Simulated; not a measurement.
# How the geometry moves the gap of GeS (Pnma)

Aim: gaps of GeS (Pnma) at the database cell and after a full relaxation.

Main program and level: unnamed code; PBE, HSE06 and G0W0, plane waves, PAW.

**Experimental background.**

- Gap 1.78 eV: optical gap: neutral exciton X, direct transition at Gamma, polarized along armchair; exciton binding not added; photoluminescence and reflectance contrast; 5 K; bulk crystal (“Anisotropic Optical and Vibrational Properties of GeS”, 2021, pmc:8624986).

- Gap 1.778 eV: optical gap: free neutral exciton (X) energy extrapolated to 0 K, armchair polarized, from PL; temperature-dependent photoluminescence, O'Donnell fit; 0 K; bulk crystal (about 50 nm thick flake encapsulated in h-BN) (“Optical properties of orthorhombic germanium sulfide: Unveiling the Anisotropic Nature of Wannier Exciton”, 2023, arxiv:2305.00174).

## 1. Set-up

Symmetry: Pnma, No. 62, orthorhombic system. The conventional cell has a = 10.481 Å, b = 3.646 Å, c = 4.299 Å, α = 90.00°, β = 90.00°, γ = 90.00°. Nearest to Ge lie 3 S at 2.44 to 2.45 Å. Nearest to S lie 3 Ge at 2.44 to 2.45 Å. Farther neighbours and most contacts between anions are not listed.

The cell and positions come from the Crystallography Open Database and are kept as given unless a step says otherwise. The default PAW set here is soft_2. Its files were made with PBE.

## 2. PBE bands at the given cell

Levels along a band path, at the cheap level, show where the edges lie and whether the meshes to come will hold them.

This step: DFT, PBE, plane waves, PAW.

input.yaml

```yaml
crystal:
  lattice:
    - [10.481, 0.0, 0.0]
    - [0.0, 3.646, 0.0]
    - [0.0, 0.0, 4.299]
  atoms:
    - { symbol: Ge, position: [0.1221, 0.25, 0.1277] }
    - { symbol: Ge, position: [0.3779, 0.75, 0.6277] }
    - { symbol: Ge, position: [0.6221, 0.25, 0.3723] }
    - { symbol: Ge, position: [0.8779, 0.75, 0.8723] }
    - { symbol: S, position: [0.8495, 0.25, 0.5023] }
    - { symbol: S, position: [0.6505, 0.75, 0.0023] }
    - { symbol: S, position: [0.3495, 0.25, 0.9977] }
    - { symbol: S, position: [0.1505, 0.75, 0.4977] }
kpoints:
  mp_grid: { grid: [2, 6, 6] }
  band_path:
    path:
      - [[0.0, 0.0, 0.0], [0.5, 0.0, 0.0], [0.5, 0.5, 0.0], [0.0, 0.5, 0.0], [0.0, 0.0, 0.0], [0.0, 0.0, 0.5], [0.5, 0.0, 0.5], [0.5, 0.5, 0.5], [0.0, 0.5, 0.5], [0.0, 0.0, 0.5]]
      - [[0.5, 0.0, 0.0], [0.5, 0.0, 0.5]]
      - [[0.0, 0.5, 0.0], [0.0, 0.5, 0.5]]
      - [[0.5, 0.5, 0.0], [0.5, 0.5, 0.5]]
    npoints: 10
hamiltonian:
  xc: pbe
scf:
  occupations: { method: fermi_dirac, width: 0.02 }
  n_extra_bands: 6
output:
  eigenvalues: true
  write_density: true
  write_potential: true
  elf: true
  volumetric_format: npy
```

Run with:

```sh
$ dft run input.yaml --threads 3 --pin off --max-ram 92160MiB --backend cuda --events-out ev --progress --plain --runs-dir out --devices 1 --max-vram 13GiB
```

Numbers of over 12 decimals in the logs are rounded to 6 here.

What it wrote:

```text
scf.n_extra_bands = 6 over 40 filled bands (N_el = 80.0): the run solves 46 bands
GPUs: using 1 of 1 available (devices: 1).
Engine: dft, x86_64-unknown-linux-gnu
Pseudopotentials: kind: paw
Pseudopotential: Ge, paw, valence charge 14, recommended cutoff 420 eV (normal), Ge.paw
Pseudopotential: S, paw, valence charge 6, recommended cutoff 420 eV (normal), S.paw
Functional definition: PBE
  parameter kappa = 0.804
  parameter beta = 0.066725
  exchange = pbe_x(kappa = kappa, mu = beta*pi^2/3)
  correlation = pbe_c(beta = beta)
device memory: the entry about to start is reckoned to put 2.9 GiB on a device that reports 62.5 GiB free (of which the cap on the GPU budget leaves the run 13.0 GiB)
GPU FFT provider: cuFFT
GPU libraries: cuBLAS 13.8.2, cuFFT 12.4.0, cuSOLVER 12.3.4
Crystal: 8 atoms, lattice volume = 164.281 Å³
Basis set: ecut = 420 eV, 3225 PW (Γ)
Bands: 46, of which v1, the nominal top of the filled ones, is band 40 counted from 1 (39 counted from 0)
Symmetry: 8 space group operations
Space group: Pnma (ITA 62), of the structure as read, at distance tolerance 5.5e-5 Å
k-points: 32 of 72
Non-local potential: Ge, projectors of the file, l = 0: 2, l = 1: 2, l = 2: 3, l = 3: 1
Non-local potential: S, projectors of the file, l = 0: 2, l = 1: 2, l = 2: 2
PAW form: soft (Blöchl's): semilocal exchange-correlation on the pseudo side does not see the compensation charge
PAW one-centre angular grid: Ge, 590 points (default); XC on 64 Gauss nodes
PAW one-centre angular grid: S, 110 points (default); XC on 64 Gauss nodes
Initial density: superposition of atomic densities (neutral atoms: chi_scale 0, normalization atom), corrected by the library's trained network
Initial wavefunctions: pseudopotential atomic-orbital guess
GPU buffer pool allocated for 54000 grid points (all kernels)
GPU transforms: local potential and band sums: pruned to the plane-wave sphere, on 72×25×30
Functional: x = pbe(κ = 0.804, μ = 0.219515), c = pbe(β = 0.066725)
SCF iter   1: F=—  HF=-20790.246633 eV  |F-HF|=—  |Δ(HF+E_count)|=         —  Δρ=1.80e-3  dr2=8.89e-3  ethr=1.77e-3  ⟨swp⟩=6.8  Hψ=5686  notcnv=0
preconditioner: auto → Resta (q_TF=auto, 2.420 Å⁻¹)  ε∞=3.1  [insulator: Δε(μ)=1.106 eV  Ē_g=17.895 eV  σ=0.020 eV  W_gap=1.00  n_scr=44 (ndim 8)  ℏωp=25.9 eV  f_vac=0.000  D(μ)=0.00/eV (n_scr^D=0)  ε∞_Penn≈3.1]
SCF iter   2: F=—  HF=-20790.243425 eV  |F-HF|=—  |Δ(HF+E_count)|=   3.21e-3  Δρ=7.71e-4  dr2=9.42e-4  ethr=1.11e-5  ⟨swp⟩=2.3  Hψ=2276  notcnv=0  defer=32
SCF iter   3: F=—  HF=-20790.243792 eV  |F-HF|=—  |Δ(HF+E_count)|=   3.67e-4  Δρ=2.79e-4  dr2=9.20e-5  ethr=1.18e-6  ⟨swp⟩=2.6  Hψ=2384  notcnv=0  defer=32
SCF iter   4: F=—  HF=-20790.243893 eV  |F-HF|=—  |Δ(HF+E_count)|=   1.01e-4  Δρ=8.27e-5  dr2=8.40e-6  ethr=1.15e-7  ⟨swp⟩=2.0  Hψ=2720  notcnv=0  defer=32
SCF iter   5: F=—  HF=-20790.243895 eV  |F-HF|=—  |Δ(HF+E_count)|=   2.21e-6  Δρ=2.35e-5  dr2=8.06e-7  ethr=1.05e-8  ⟨swp⟩=2.0  Hψ=2720  notcnv=0  defer=32
SCF iter   6: F=-20790.243896 eV  HF=-20790.243896 eV  |F-HF|=9.87e-8  |Δ(HF+E_count)|=   6.71e-7  Δρ=7.34e-6  dr2=6.44e-8  ethr=1.25e-10  ⟨swp⟩=7.9  Hψ=4484  notcnv=0
SCF 1 converged in 6 iterations: F = -20790.243896 eV  dr2 = 6.44e-8
[...]
device memory: the entry about to start is reckoned to put 2.7 GiB on a device that reports 55.1 GiB free (of which the cap on the GPU budget leaves the run 13.0 GiB)
NSCF: frozen V_eff on 124 k-points
SCF converged after 6 iterations
Free energy (F): -20790.243896 eV
Harris-Foulkes:  -20790.243896 eV  (|F-HF|=9.87e-8)
Internal energy: -20790.243896 eV  (E = F + TS)
E sigma→0 (E₀):  -20790.243896 eV
Fermi energy:    8.135246 eV
--- Per-component energies (eV) ---
  E_band       = -599.318769
  E_kinetic    = 865.627913
  E_local      = -10258.203741  (includes V_loc(G=0)·N_el)
  E_nonlocal   = 1772.310993
  E_hartree    = 4431.901900
  E_xc         = -689.977206
  E_vxc        = -606.312579  (∫ρ·V_xc dr)
  E_paw        = -10461.828562  (= ΣΔE_a)
  E_vpaw       = -1236.544266  (= ΣTr[D̂ρ^β])
  E_aug_tail   = 0.001344  (compensation charges beyond the density's cutoff)
  E_ewald      = -6450.076537
  E_smearing   = -0.000000  (= −TS)
  E_closure    = 0.000000  (closes the sum)
  Σ components = -20790.243896   (vs F -20790.243896, Δ=0.00e0)
--- Band table (eV; the first three rows and the last of 32) ---
  k-point 0: bands = [... 36 lower, 5.9018, 6.7191, 6.7272, 7.5678, 8.6943, 10.1432, 10.3491, 10.6185, ... 2 higher]
  k-point 1: bands = [... 36 lower, 5.9876, 6.2600, 7.1549, 7.4597, 8.8337, 9.9540, 10.3707, 10.4353, ... 2 higher]
  k-point 2: bands = [... 36 lower, 5.9744, 7.1021, 7.1693, 7.5414, 9.1554, 9.4744, 9.6899, 10.1499, ... 2 higher]
  k-point 31: bands = [... 36 lower, 6.1320, 6.1320, 6.1320, 6.1320, 10.4098, 10.4098, 10.4098, 10.4098, ... 2 higher]
```

Wall time 11 s (1 × NVIDIA H100 80GB HBM3 (shared by 6 runs) with 3 threads of AMD EPYC 7R13 (Zen 3), shared host); peak memory 1 GiB.

Reading the cycles: dr2 is the Hartree energy of the density residual (eV), the measure of convergence; HF is the Harris–Foulkes estimate of the energy, which meets the free energy F at convergence.

Numbers from this step:

| Quantity | Value |
| --- | --- |
| filled bands | 40 |
| gap | 1.123 eV |
| valence top at | k = (0.000, 0.000, 0.300) |
| conduction bottom at | Γ |
| least direct gap | 1.126 eV |

The gap is indirect, with the least direct gap 0.004 eV higher.

## 3. The relaxed cell

Cell and ions were relaxed with PBE-D3(BJ); that run is not shown. It left this cell:

Symmetry: Pnma, No. 62, orthorhombic system. The conventional cell has a = 10.682 Å, b = 3.682 Å, c = 4.353 Å, α = 90.00°, β = 90.00°, γ = 90.00°. Nearest to Ge lie 3 S at 2.46 Å. Nearest to S lie 3 Ge at 2.46 Å. Farther neighbours and most contacts between anions are not listed.

## 4. PBE at the relaxed cell

The cell differs from the one that the last finished run ended in (a 10.481 → 10.682 Å, b 3.646 → 3.682 Å, c 4.299 → 4.353 Å).

input.yaml, the sections that differ from step 2:

```yaml
crystal:
  lattice:
    - [10.6820214126, 0.0, 0.0]
    - [0.0, 3.682254321, 0.0]
    - [0.0, 0.0, 4.3532063015]
  atoms:
    - { symbol: Ge, position: [0.1251145425, 0.25, 0.132680872] }
    - { symbol: Ge, position: [0.3748854575, 0.75, 0.632680872] }
    - { symbol: Ge, position: [0.6251145425, 0.25, 0.367319128] }
    - { symbol: Ge, position: [0.8748854575, 0.75, 0.867319128] }
    - { symbol: S, position: [0.8491387873, 0.25, 0.4970671429] }
    - { symbol: S, position: [0.6508612127, 0.75, -0.0029328571] }
    - { symbol: S, position: [0.3491387873, 0.25, 1.0029328571] }
    - { symbol: S, position: [0.1508612127, 0.75, 0.5029328571] }
output:
  eigenvalues: true
# kpoints, hamiltonian, scf: as in step 2
```

What it wrote:

```text
[...]
GPUs: using 1 of 1 available (devices: 1).
[...]
GPU FFT provider: cuFFT
GPU libraries: cuBLAS 13.8.2, cuFFT 12.4.0, cuSOLVER 12.3.4
Crystal: 8 atoms, lattice volume = 171.229 Å³
Basis set: ecut = 420 eV, 3361 PW (Γ)
Bands: 46, of which v1, the nominal top of the filled ones, is band 40 counted from 1 (39 counted from 0)
Symmetry: 8 space group operations
[...]
k-points: 32 of 72
[...]
--- Band table (eV; the first three rows and the last of 32) ---
  k-point 0: bands = [... 36 lower, 5.4071, 6.1298, 6.2662, 6.9621, 8.2027, 9.6880, 9.8061, 10.0377, ... 2 higher]
  k-point 1: bands = [... 36 lower, 5.4983, 5.8185, 6.5489, 6.8555, 8.3347, 9.3927, 9.8374, 9.8957, ... 2 higher]
  k-point 2: bands = [... 36 lower, 5.5073, 6.5403, 6.5503, 6.9711, 8.5800, 8.9448, 9.1255, 9.5693, ... 2 higher]
  k-point 31: bands = [... 36 lower, 5.6215, 5.6215, 5.6215, 5.6215, 9.9481, 9.9481, 9.9481, 9.9481, ... 2 higher]
[key lines of the parts left out:]
SCF converged after 6 iterations
Free energy (F): -20790.301677 eV
Fermi energy:    7.596367 eV
```

It took 11 s on 1 × NVIDIA H100 80GB HBM3 (shared by 6 runs) with 3 threads; peak memory 0.96 GiB; 12 s of CPU time.

Numbers from this step:

| Quantity | Value |
| --- | --- |
| gap | 1.218 eV |
| valence top at | k = (0.000, 0.000, 0.300) |
| conduction bottom at | Γ |
| least direct gap | 1.241 eV |

The gap is indirect, with the least direct gap 0.02 eV higher.

## 5. HSE06 at the relaxed cell

The screened hybrid is the usual rung above semilocal functionals: a quarter of exact exchange, cut off beyond a few ångström.

This step: DFT, HSE06, plane waves, PAW.

input.yaml, the sections that differ from step 4:

```yaml
kpoints:
  mp_grid: { grid: [2, 4, 4] }
  band_path:
    path:
      - [0.0, 0.0, 0.0]
      - [0.5, 0.0, 0.0]
      - [0.5, 0.5, 0.0]
      - [0.0, 0.5, 0.0]
      - [0.0, 0.0, 0.5]
      - [0.5, 0.0, 0.5]
      - [0.5, 0.5, 0.5]
      - [0.0, 0.5, 0.5]
      - [0.0, 0.0, 0.3]
    npoints: 1
hamiltonian:
  xc: hse06
scf:
  occupations: { method: fixed }
  n_extra_bands: 6
# crystal, output: as in step 4
```

What it wrote:

```text
[...]
GPUs: using 1 of 1 available (devices: 1).
[...]
davidson cushion auto → on  (no smearing: the cushion is to keep the highest requested band from converging to the state above it; pin scf.eigensolver.cushion to override)
[...]
GPU FFT provider: cuFFT
GPU libraries: cuBLAS 13.8.2, cuFFT 12.4.0, cuSOLVER 12.3.4
Crystal: 8 atoms, lattice volume = 171.229 Å³
Basis set: ecut = 420 eV, 3361 PW (Γ)
[...]
Fermi energy:    6.585621 eV
[...]
--- Band table (eV; the first three rows and the last of 18) ---
  k-point 0: bands = [... 36 lower, 4.7937, 5.6502, 5.7594, 6.5856, 8.4334, 9.9914, 10.1525, 10.4668, ... 2 higher]
  k-point 1: bands = [... 36 lower, 4.9558, 5.5209, 6.3273, 6.5176, 8.8559, 9.2123, 9.7962, 10.1541, ... 2 higher]
  k-point 2: bands = [... 36 lower, 5.7268, 5.7268, 6.4789, 6.4789, 9.0169, 9.0169, 9.8206, 9.8206, ... 2 higher]
  k-point 17: bands = [... 36 lower, 5.0505, 5.0505, 5.0505, 5.0505, 10.2912, 10.2912, 10.2912, 10.2912, ... 2 higher]
[key lines of the parts left out:]
Free energy (F): -20795.362811 eV
```

Run time: 35 s. Hardware: 1 × NVIDIA H100 80GB HBM3 (shared by 6 runs) with 3 threads; peak memory 1.4 GiB.

Numbers from this step:

- gap: 1.794 eV
- valence top at: k = (0.000, 0.000, 0.300)
- conduction bottom at: Γ
- least direct gap: 1.848 eV

The gap stands +0.58 eV against PBE.

## 6. G0W0 at the relaxed cell

Now the one-shot GW correction: screening in the RPA, then the self-energy of the levels asked for.

This step: G0W0 on PBE, plane waves, PAW.

input.yaml: that of step 5 with these lines changed.

```diff
@@ -16,20 +16,11 @@
   mp_grid: { grid: [2, 4, 4] }
-  band_path:
-    path:
-      - [0.0, 0.0, 0.0]
-      - [0.5, 0.0, 0.0]
-      - [0.5, 0.5, 0.0]
-      - [0.0, 0.5, 0.0]
-      - [0.0, 0.0, 0.5]
-      - [0.5, 0.0, 0.5]
-      - [0.5, 0.5, 0.5]
-      - [0.0, 0.5, 0.5]
-      - [0.0, 0.0, 0.3]
-    npoints: 1
 hamiltonian:
-  xc: hse06
+  xc: pbe
 scf:
   occupations: { method: fixed }
-  n_extra_bands: 6
-output:
-  eigenvalues: true
+gw:
+  n_empty_bands: 511
+  ecut_chi: 120
+  qp_bands: [v2, c2]
+  qp_kpoints: band_edges
+  screening: { model: contour_deformation }
```

What it wrote:

```text
GPUs: using 1 of 1 available (devices: 1).
[...]
GPU FFT provider: cuFFT
GPU libraries: cuBLAS 13.8.2, cuFFT 12.4.0, cuSOLVER 12.3.4
Crystal: 8 atoms, lattice volume = 171.229 Å³
Basis set: ecut = 420 eV, 3361 PW (Γ)
Bands: 48, of which v1, the nominal top of the filled ones, is band 40 counted from 1 (39 counted from 0)
Symmetry: 8 space group operations
[...]
k-points: 18 of 32
[...]
1    42      8.9022    -8.9427    -3.8782   -12.9437  0.7707     9.0252     9.0249  root
[...]
15    39      5.6156   -15.7746     1.4673   -13.8269  0.7406     5.1304     5.1351  root
    15    40      5.6156   -15.7746     1.4673   -13.8269  0.7406     5.1304     5.1351  root
    15    41      8.8263    -8.9535    -3.7547   -12.8123  0.7673     8.9305     8.9303  root
    15    42      8.8263    -8.9535    -3.7547   -12.8123  0.7673     8.9305     8.9303  root
[key lines of the parts left out:]
SCF converged after 6 iterations
Free energy (F): -20790.318656 eV
Fermi energy:    6.960213 eV
```

Run time: 45 s. Hardware: 1 × NVIDIA H100 80GB HBM3 (shared by 6 runs) with 3 threads; peak memory 2.4 GiB; 77 s of CPU time.

This step gave:

```yaml
bands_summed: 551
rpa_eps_infinity_on_this_mesh_eigenvalues: 10.37, 10.81, 13.73
plane_waves_in_the_screening_matrix: 515
g0w0_gap_on_the_mesh: 1.677 eV
k_of_the_valence_top: 0, 0, 0
k_of_the_conduction_bottom: 0, 0, 0
starting_gap_on_the_mesh: 1.241 eV
least_direct_g0w0_gap_on_the_computed_points: 1.677 eV
```

The gap on the mesh goes from 1.24 eV to 1.68 eV, a correction of +0.44 eV. Between the two edge states, bare exchange in place of the xc potential would open the gap by 5.30 eV, and correlation takes back 4.86 eV. The start differs from the 1.22 eV found before because this mesh misses an edge.

## 7. G0W0 at the given cell

input.yaml

```yaml
crystal:
  lattice:
    - [10.481, 0.0, 0.0]
    - [0.0, 3.646, 0.0]
    - [0.0, 0.0, 4.299]
  atoms:
    - { symbol: Ge, position: [0.1221, 0.25, 0.1277] }
    - { symbol: Ge, position: [0.3779, 0.75, 0.6277] }
    - { symbol: Ge, position: [0.6221, 0.25, 0.3723] }
    - { symbol: Ge, position: [0.8779, 0.75, 0.8723] }
    - { symbol: S, position: [0.8495, 0.25, 0.5023] }
    - { symbol: S, position: [0.6505, 0.75, 0.0023] }
    - { symbol: S, position: [0.3495, 0.25, 0.9977] }
    - { symbol: S, position: [0.1505, 0.75, 0.4977] }
kpoints:
  mp_grid: { grid: [2, 4, 4] }
hamiltonian:
  xc: pbe
scf:
  occupations: { method: fixed }
gw:
  n_empty_bands: 490
  ecut_chi: 120
  qp_bands: [v2, c2]
  qp_kpoints: band_edges
  screening: { model: contour_deformation }
```

What it wrote:

```text
GPUs: using 1 of 1 available (devices: 1).
[...]
GPU FFT provider: cuFFT
GPU libraries: cuBLAS 13.8.2, cuFFT 12.4.0, cuSOLVER 12.3.4
Crystal: 8 atoms, lattice volume = 164.281 Å³
Basis set: ecut = 420 eV, 3225 PW (Γ)
Bands: 48, of which v1, the nominal top of the filled ones, is band 40 counted from 1 (39 counted from 0)
Symmetry: 8 space group operations
[...]
k-points: 18 of 32
[...]
1    42      9.4677    -9.1418    -3.9197   -13.1848  0.7719     9.5912     9.5909  root
[...]
15    39      6.0847   -15.8776     1.4853   -13.9329  0.7421     5.6209     5.6253  root
    15    40      6.0847   -15.8776     1.4853   -13.9329  0.7421     5.6209     5.6253  root
    15    41      9.4021    -9.1269    -3.7927   -13.0221  0.7683     9.5047     9.5045  root
    15    42      9.4021    -9.1269    -3.7927   -13.0221  0.7683     9.5047     9.5045  root
[key lines of the parts left out:]
SCF converged after 6 iterations
Free energy (F): -20790.260888 eV
Fermi energy:    7.566036 eV
```

Elapsed: 45 s, on 1 × NVIDIA H100 80GB HBM3 (shared by 6 runs) with 3 threads; peak memory 2.3 GiB; 75 s of CPU time.

Numbers from this step:

```yaml
bands_summed: 530
rpa_eps_infinity_on_this_mesh_eigenvalues: 11.06, 11.59, 16.03
plane_waves_in_the_screening_matrix: 487
g0w0_gap_on_the_mesh: 1.529 eV
k_of_the_valence_top: 0, 0, 0
k_of_the_conduction_bottom: 0, 0, 0
starting_gap_on_the_mesh: 1.127 eV
least_direct_g0w0_gap_on_the_computed_points: 1.529 eV
```

The gap on the mesh goes from 1.13 eV to 1.53 eV, a correction of +0.40 eV. Between the two edge states, bare exchange in place of the xc potential would open the gap by 5.19 eV, and correlation takes back 4.79 eV.

## 8. Together

G0W0 rows are gaps on the mesh, lowered by the amount that the mesh misses the start's edges, a rough step that assumes the same correction there.

| level | given cell (eV) | relaxed cell (eV) | change (eV) |
| --- | --- | --- | --- |
| PBE | 1.12 | 1.22 | +0.10 |
| HSE06 | - | 1.79 | - |
| G0W0@PBE | 1.52 | 1.65 | +0.13 |

## 9. Outcome

| Item | Value |
| --- | --- |
| volume change | +4.2 % |
| PBE, given cell | 1.12 eV |
| PBE, relaxed cell | 1.22 eV |
| HSE06, relaxed cell | 1.79 eV |
| G0W0@PBE, relaxed cell | 1.65 eV |
| G0W0@PBE, given cell | 1.52 eV |
| known limits | not at the basis limit; no spin-orbit coupling; coarse k mesh |

Relaxation changes the volume by +4.2 % and the gap by +0.10 eV (PBE) and +0.13 eV (G0W0@PBE). Bands and cutoff are finite, so the gap is not at the basis limit. The miss can reach some tenths of an eV and take either sign; the mesh is an error of its own. The 2×4×4 mesh is coarse for this cell (its supercell is 15 Å along the shortest edge). The RPA ε∞ on it, from the PBE start, is 11.06, 11.59 and 16.03; such meshes misread the long-range screening, most where the gap is narrow. The many-body steps are scalar-relativistic: spin-orbit coupling is not in them.

[Paths, hosts, dates, memory and timing lines, banners, echoed tables and standing remarks are left out of the program output.]

[Logs are printed without paths, hosts, clocks, repeated set-up lines and the standing remarks that a program may print on its own settings, such as how far it seeks lower states.]

[Runs of the session that timed out or met a known fault of the program may be left out.]

[Cells called generated may have been cut or substituted from an entry of the Crystallography Open Database or the Materials Project.]

[Hosts, paths, dates, database ids (printed as entryN), source tags and the programs' standing remarks are cut or masked in the printed files.]
